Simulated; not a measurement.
# What other settings do to the phonons of AlN (F-43m)

Which inputs matter for the phonons of AlN (F-43m), and which break the run?

Method: DFT LDA, scalar-relativistic, plane waves, PAW; PAW set soft_1.

Most raw output is cut from this account.

### 1. Set-up

The structure is cubic, space group F-43m (No. 216). The conventional cell has a = 4.342 Å, b = 4.342 Å, c = 4.342 Å, α = 90.00°, β = 90.00°, γ = 90.00°. Nearest to Al lie 4 N at 1.88 Å. Nearest to N lie 4 Al at 1.88 Å. Farther neighbours and most contacts between anions are not listed.

### 2. Modes at Γ

The cell comes from relaxations at this level that are not shown. The zone centre comes first: it holds the modes that light can see, as far as symmetry allows. The response to a homogeneous field gives the Born charges and the dielectric tensor, and its change with displacement the Raman tensors.

input.yaml

```yaml
crystal:
  lattice:
    - [0.0, 2.1710348887, 2.1710348887]
    - [2.1710348887, 0.0, 2.1710348887]
    - [2.1710348887, 2.1710348887, 0.0]
  atoms:
    - { symbol: Al, position: [0.0, 0.0, 0.0] }
    - { symbol: "N", position: [0.75, 0.75, 0.75] }
kpoints:
  mp_grid: { grid: [8, 8, 8] }
hamiltonian:
  xc: lda
  pseudopotentials: { kind: paw, paw: { folder: soft_1 }, xc_functional: pbe }
scf:
  occupations: { method: fixed }
output:
  eigenvalues: true
phonons:
  method: dfpt
  dielectric: true
  rigid_motions: translations
  raman: true
```

Started as:

```sh
$ dft run input.yaml --threads 4 --pin off --max-ram 10240MiB --backend cpu --events-out ev --progress --plain --runs-dir out
```

It took 12 s on 4 threads of AMD EPYC 9R14 (Zen 4), shared host; peak memory 0.67 GiB; 41 s of CPU time.

This step gave:

```
gap on the k-mesh                                       : 3.250 eV
volume per atom                                         : 10.23 Å³
sum-rule residual before enforcement                    : 8.14e-5 eV/Å²
miss of the charge sum rule                             : 8.30e-4 e
estimated error of the dielectric tensor                : 0.01139
estimated error of the Born charges                     : 0.008841 e
point group                                             : -43m
highest optical mode at the zone centre (no LO-TO term) : 665.0 cm⁻¹
lowest optical zone-centre mode                         : 665.0 cm⁻¹
mean high-frequency dielectric constant                 : 4.539
largest Born charge (third of the trace)                : 2.544 e
mean static dielectric constant                         : 8.355
top of the zone-centre spectrum with the field          : 902.2 cm⁻¹
```

Without the LO-TO term. Patterns of degenerate modes are one choice out of their space. The modes at Γ (shares of kinetic energy by element, %):

```
mode  frequency (cm⁻¹)  symmetry  Al %  N %
   1               0.0  acoustic    66   34
   2               0.0  acoustic    66   34
   3               0.0  acoustic    66   34
   4             665.0        T2    34   66
   5             665.0        T2    34   66
   6             665.0        T2    34   66
```

Displacements in mode 6 (665.0 cm⁻¹), the largest set to 1:
```
Al1  0.00 -0.52  0.00
N2   0.00  1.00  0.00
```

Before it was imposed, the acoustic sum rule was missed by 8.1e-5 eV/Å² and the charge sum rule by 8.3e-4 e. Small misses are needed for a sound result but don't prove that mesh and cutoff are converged. The lowest optical mode is real, 665 cm⁻¹.

### 3. Response at finite wavevector

Stability and thermal properties need the whole zone. Linear response on a 4×4×4 q mesh gives force constants as far as a supercell of that size would, and the tensors from the zone-centre run are typed in so that the long-range dipole term is interpolated apart.

input.yaml, the sections that differ from step 2:

```yaml
phonons:
  method: dfpt
  qmesh: [4, 4, 4]
  temperatures: { t_max: 1000, t_step: 50 }
  qpath:
    path:
      - [[0.0, 0.0, 0.0], [-0.5, -0.5, 0.0], [-0.375, -0.375, 0.25]]
      - [[-0.375, 0.0, 0.375], [0.0, 0.0, 0.0], [0.0, 0.0, 0.5], [-0.5, -0.25, 0.25], [-0.5, -0.5, 0.0]]
    npoints: 10
  non_analytic_term:
    high_frequency_dielectric_tensor: [[4.5394, 0.0, 0.0], [0.0, 4.5394, 0.0], [0.0, 0.0, 4.5394]]
    born_effective_charges:
      - { species: Al, tensor: [[2.544, 0.0, 0.0], [0.0, 2.544, 0.0], [0.0, 0.0, 2.544]] }
      - { species: "N", tensor: [[-2.544, 0.0, 0.0], [0.0, -2.544, 0.0], [0.0, 0.0, -2.544]] }
    source: "zone-centre run at this cell"
# crystal, kpoints, hamiltonian, scf, output: as in step 2
```

Run time: 9.8 s. Hardware: 4 threads; peak memory 0.61 GiB.

This step gave:

```yaml
sum_rule_residual_before_enforcement: 7.63e-5 eV/Å²
lowest_frequency_on_the_path: 0 cm⁻¹
highest_frequency_on_the_path_or_at_a_solved_wavevector: 902.2 cm⁻¹
mean_frequency: 527.3 cm⁻¹
debye_temperature_second_moment: 1046 K
logarithmic_mean_frequency: 481.6 cm⁻¹
lowest_mode_on_the_q_mesh_acoustic_modes_at_gamma_apart: 164.0 cm⁻¹
zero_point_energy_per_atom: 98.06 meV
heat_capacity_at_300_k: 15.03 J/(mol atoms K)
vibrational_entropy_at_300_k: 10.16 J/(mol atoms K)
edges_of_the_widest_gap_between_branches_on_path_and_mesh: 591.1, 653.3 cm⁻¹
```

Frequencies (cm⁻¹) solved at each irreducible wavevector; negative means imaginary. Frequencies by wavevector, by row:

```
q in reciprocal lattice units  star  mode 1  mode 2  mode 3  mode 4  mode 5  mode 6
                        0 0 0     1       0       0       0     665     665     665
                     0 0 0.25     8     164     164   369.5     661     661   844.1
                     0 0 -0.5     4   226.6   226.6   583.5   655.6   655.6   733.7
                  0 0.25 0.25     6   247.3   247.3   351.5   669.1   669.1   845.9
                  0 0.25 -0.5    24   294.5   364.5   511.4   662.4   683.3   744.9
                 0 0.25 -0.25    12   240.1   363.2   459.5   653.5   689.7   770.5
                  0 -0.5 -0.5     3   337.9   337.9   591.1     669     669     719
              0.25 -0.5 -0.25     6   373.1   419.2   511.8   661.5   673.8   725.3
```

Symmetry leaves 8 wavevectors to solve. The lowest mode among them, the acoustic zeros apart, lies at q = (0, 0, 0.25) and is real, 164 cm⁻¹.

### 4. Test: SCF threshold 0.001 eV

The change under test: SCF threshold 0.001 eV. Left out, the threshold of a response run is 1e-10 eV or tighter, since second derivatives need a tighter ground state than energies do; the typed value is looser. Against the base run the input also has a 2×2×2 q mesh, its own field response in place of the typed tensors and a cap on SCF iterations.

input.yaml, the sections that differ from step 3:

```yaml
scf:
  occupations: { method: fixed }
  max_iter: 60
  convergence: { dr2_threshold: 0.001 }
phonons:
  method: dfpt
  dielectric: true
  rigid_motions: translations
  qmesh: [2, 2, 2]
  temperatures: { t_max: 1000, t_step: 50 }
  qpath:
    path:
      - [[0.0, 0.0, 0.0], [-0.5, -0.5, 0.0], [-0.375, -0.375, 0.25]]
      - [[-0.375, 0.0, 0.375], [0.0, 0.0, 0.0], [0.0, 0.0, 0.5], [-0.5, -0.25, 0.25], [-0.5, -0.5, 0.0]]
    npoints: 10
# crystal, kpoints, hamiltonian, output: as in step 3
```

It took 4.4 s on 4 threads; peak memory 0.55 GiB; 15 s of CPU time.

This step gave:

| Property | Result |
| --- | --- |
| gap on the k-mesh | 3.249 eV |
| sum-rule residual before enforcement | 0.02281 eV/Å² |
| miss of the charge sum rule | 0.001052 e |
| estimated error of the dielectric tensor | 0.01142 |
| estimated error of the Born charges | 0.01871 e |
| mean frequency | 524.4 cm⁻¹ |
| lowest mode on the q mesh (acoustic modes at Γ apart) | 226.6 cm⁻¹ |
| edges of the widest gap between branches, on path and mesh | 591.1, 655.5 cm⁻¹ |

Frequencies (cm⁻¹) solved at each irreducible wavevector; negative means imaginary. Frequencies by wavevector, by row:

```
q in reciprocal lattice units  star  mode 1  mode 2  mode 3  mode 4  mode 5  mode 6
                        0 0 0     1       0       0       0     665     665     665
                     0 0 -0.5     4   226.6   226.6   583.5   655.5   655.5   733.6
                  0 -0.5 -0.5     3   337.9   337.9   591.1     669     669   718.9
```

Without the LO-TO term. Patterns of degenerate modes are one choice out of their space. The modes at Γ (shares of kinetic energy by element, %):

(Unchanged from step 2.)

With SCF threshold 0.001 eV the modes at Γ move by less than 0.1 cm⁻¹. The program converged the ground state far past the typed threshold, as a response run does, so the frequencies hardly move; the sum-rule residuals can still show it.

### 5. Test: first element's mass doubled

The change under test: first element's mass doubled. Force constants stay, and frequencies scale with the masses. Against the base run the input also has a 2×2×2 q mesh and no typed dielectric and Born tensors.

input.yaml, as its differences from that of step 4:

```diff
@@ -15,4 +15,2 @@
   occupations: { method: fixed }
-  max_iter: 60
-  convergence: { dr2_threshold: 0.001 }
 output:
@@ -21,4 +19,2 @@
   method: dfpt
-  dielectric: true
-  rigid_motions: translations
   qmesh: [2, 2, 2]
@@ -30 +26,2 @@
     npoints: 10
+  masses: [{ species: Al, mass: 53.963 }]
```

Elapsed: 2.9 s, on 4 threads; peak memory 0.54 GiB.

This step gave:

- gap on the k-mesh: 3.250 eV
- sum-rule residual before enforcement: 7.63e-5 eV/Å²
- miss of the charge sum rule: 7.88e-6 e
- highest frequency on the path or at a solved wavevector: 822 cm⁻¹
- mean frequency: 460.7 cm⁻¹
- highest optical mode at the zone centre (no LO-TO term): 605.5 cm⁻¹
- lowest optical zone-centre mode: 605.5 cm⁻¹
- mean high-frequency dielectric constant: 4.529
- top of the zone-centre spectrum with the field: 822.0 cm⁻¹
- lowest mode on the q mesh (acoustic modes at Γ apart): 172.9 cm⁻¹
- edges of the widest gap between branches, on path and mesh: 418, 605.5 cm⁻¹

Frequencies (cm⁻¹) solved at each irreducible wavevector; negative means imaginary. Frequencies by wavevector, by row:

```
q in reciprocal lattice units  star  mode 1  mode 2  mode 3  mode 4  mode 5  mode 6
                        0 0 0     1       0       0       0   605.5   605.5   605.5
                     0 0 -0.5     4   172.9   172.9   412.7   607.3   607.3   733.5
                  0 -0.5 -0.5     3   250.1   250.1     418   639.2   639.2     719
```

With first element's mass doubled the modes at Γ move by up to 59.5 cm⁻¹.

### 6. Test: a typed displacement of 0.08 Å

The change under test: a typed displacement of 0.08 Å. A short step drowns in force noise and a long one picks up anharmonic terms. Against the base run the input also has finite displacements, to which this key belongs, in place of linear response, in a 2×2×2 supercell and no typed dielectric and Born tensors.

input.yaml, as its differences from that of step 5:

```diff
@@ -18,4 +18,4 @@
 phonons:
-  method: dfpt
-  qmesh: [2, 2, 2]
+  method: fd
+  supercell: [2, 2, 2]
   temperatures: { t_max: 1000, t_step: 50 }
@@ -26,2 +26,2 @@
     npoints: 10
-  masses: [{ species: Al, mass: 53.963 }]
+  amplitude: 0.08
```

Run time: 12 s. Hardware: 4 threads; peak memory 0.68 GiB; 44 s of CPU time.

This step gave:

- atoms in the supercell: 16
- sum-rule residual before enforcement: 2.07e-4 eV/Å²
- miss of the charge sum rule: 7.76e-6 e
- highest frequency on the path or at a solved wavevector: 902.9 cm⁻¹
- mean frequency: 524.6 cm⁻¹
- highest optical mode at the zone centre (no LO-TO term): 665.3 cm⁻¹
- lowest optical zone-centre mode: 665.3 cm⁻¹
- top of the zone-centre spectrum with the field: 902.9 cm⁻¹

Without the LO-TO term. Patterns of degenerate modes are one choice out of their space. Modes at Γ, with each element's share of the kinetic energy:

```
mode  frequency (cm⁻¹)  symmetry  Al %  N %
   1               0.0  acoustic    66   34
   2               0.0  acoustic    66   34
   3               0.0  acoustic    66   34
   4             665.3        T2    34   66
   5             665.3        T2    34   66
   6             665.3        T2    34   66
```

With finite displacements and a typed displacement of 0.08 Å in place of linear response, the modes at Γ move by up to 0.2 cm⁻¹. The program judged the typed step too long and went on with 0.02 Å, as its log says.

### 7. Test: listed wavevectors

The change under test: listed wavevectors. Wavevectors can be solved one by one, with no interpolation. Against the base run the input also has no typed dielectric and Born tensors.

input.yaml, the sections that differ from step 6:

```yaml
phonons:
  method: dfpt
  qpoints: [[0.5, 0, 0], [0.5, 0.5, 0], [0.25, 0, 0]]
# crystal, kpoints, hamiltonian, scf, output: as in step 6
```

Elapsed: 3.2 s, on 4 threads; peak memory 0.44 GiB; 11 s of CPU time.

Numbers from this step:

| Property | Result |
| --- | --- |
| sum-rule residual before enforcement | 7.63e-5 eV/Å² |
| highest optical mode at the zone centre (no LO-TO term) | 665.0 cm⁻¹ |
| lowest optical zone-centre mode | 665.0 cm⁻¹ |

Frequencies (cm⁻¹) solved at each listed wavevector; negative means imaginary. Points related by symmetry give equal rows. Frequencies by wavevector, by row:

```
q in reciprocal lattice units  mode 1  mode 2  mode 3  mode 4  mode 5  mode 6
                      0.5 0 0   226.6   226.6   583.5   655.6   655.6   733.7
                    0.5 0.5 0   337.9   337.9   591.1     669     669     719
                     0.25 0 0     164     164   369.5     661     661   844.1
```

Without the LO-TO term. Patterns of degenerate modes are one choice out of their space. Modes at Γ, with each element's share of the kinetic energy:

(Unchanged from step 2.)

Solved one by one, the lowest modes are 226.6 cm⁻¹ at q = (0.5, 0, 0), 337.9 cm⁻¹ at q = (0.5, 0.5, 0) and 164.0 cm⁻¹ at q = (0.25, 0, 0).

### 8. Results

| Item | Value |
| --- | --- |
| highest optical mode at the zone centre (no LO-TO term), base | 665 cm⁻¹ |
| lowest optical zone-centre mode, base | 665 cm⁻¹ |
| highest optical mode at the zone centre (no LO-TO term), SCF threshold 0.001 eV | 665 cm⁻¹ |
| lowest optical zone-centre mode, SCF threshold 0.001 eV | 665 cm⁻¹ |
| highest optical mode at the zone centre (no LO-TO term), first element's mass doubled | 606 cm⁻¹ |
| lowest optical zone-centre mode, first element's mass doubled | 606 cm⁻¹ |
| highest optical mode at the zone centre (no LO-TO term), a typed displacement of 0.08 Å | 665 cm⁻¹ |
| lowest optical zone-centre mode, a typed displacement of 0.08 Å | 665 cm⁻¹ |
| highest optical mode at the zone centre (no LO-TO term), listed wavevectors | 665 cm⁻¹ |
| lowest optical zone-centre mode, listed wavevectors | 665 cm⁻¹ |

**Reading.** Of the tests that ran, the largest move (59.5 cm⁻¹) comes with first element's mass doubled. With SCF threshold 0.001 eV the modes at Γ move by less than 0.1 cm⁻¹. The program converged the ground state far past the typed threshold, as a response run does, so the frequencies hardly move; the sum-rule residuals can still show it. With first element's mass doubled the modes at Γ move by up to 59.5 cm⁻¹. With finite displacements and a typed displacement of 0.08 Å in place of linear response, the modes at Γ move by up to 0.2 cm⁻¹. The program judged the typed step too long and went on with 0.02 Å, as its log says. Solved one by one, the lowest modes are 226.6 cm⁻¹ at q = (0.5, 0, 0), 337.9 cm⁻¹ at q = (0.5, 0.5, 0) and 164.0 cm⁻¹ at q = (0.25, 0, 0). The program warns that the interpolation holds no quadrupole term, so branches close to Γ can be off in this crystal. The PAW files were made for PBE and serve the other functionals too. These are harmonic frequencies at zero temperature: anharmonic shifts, linewidths and thermal expansion are left out.

[Logs are printed without paths, hosts, clocks, repeated set-up lines and the standing remarks that a program may print on its own settings, such as how far it seeks lower states.]

[Hosts, paths, dates, database ids (printed as entryN), source tags and the programs' standing remarks are cut or masked in the printed files.]
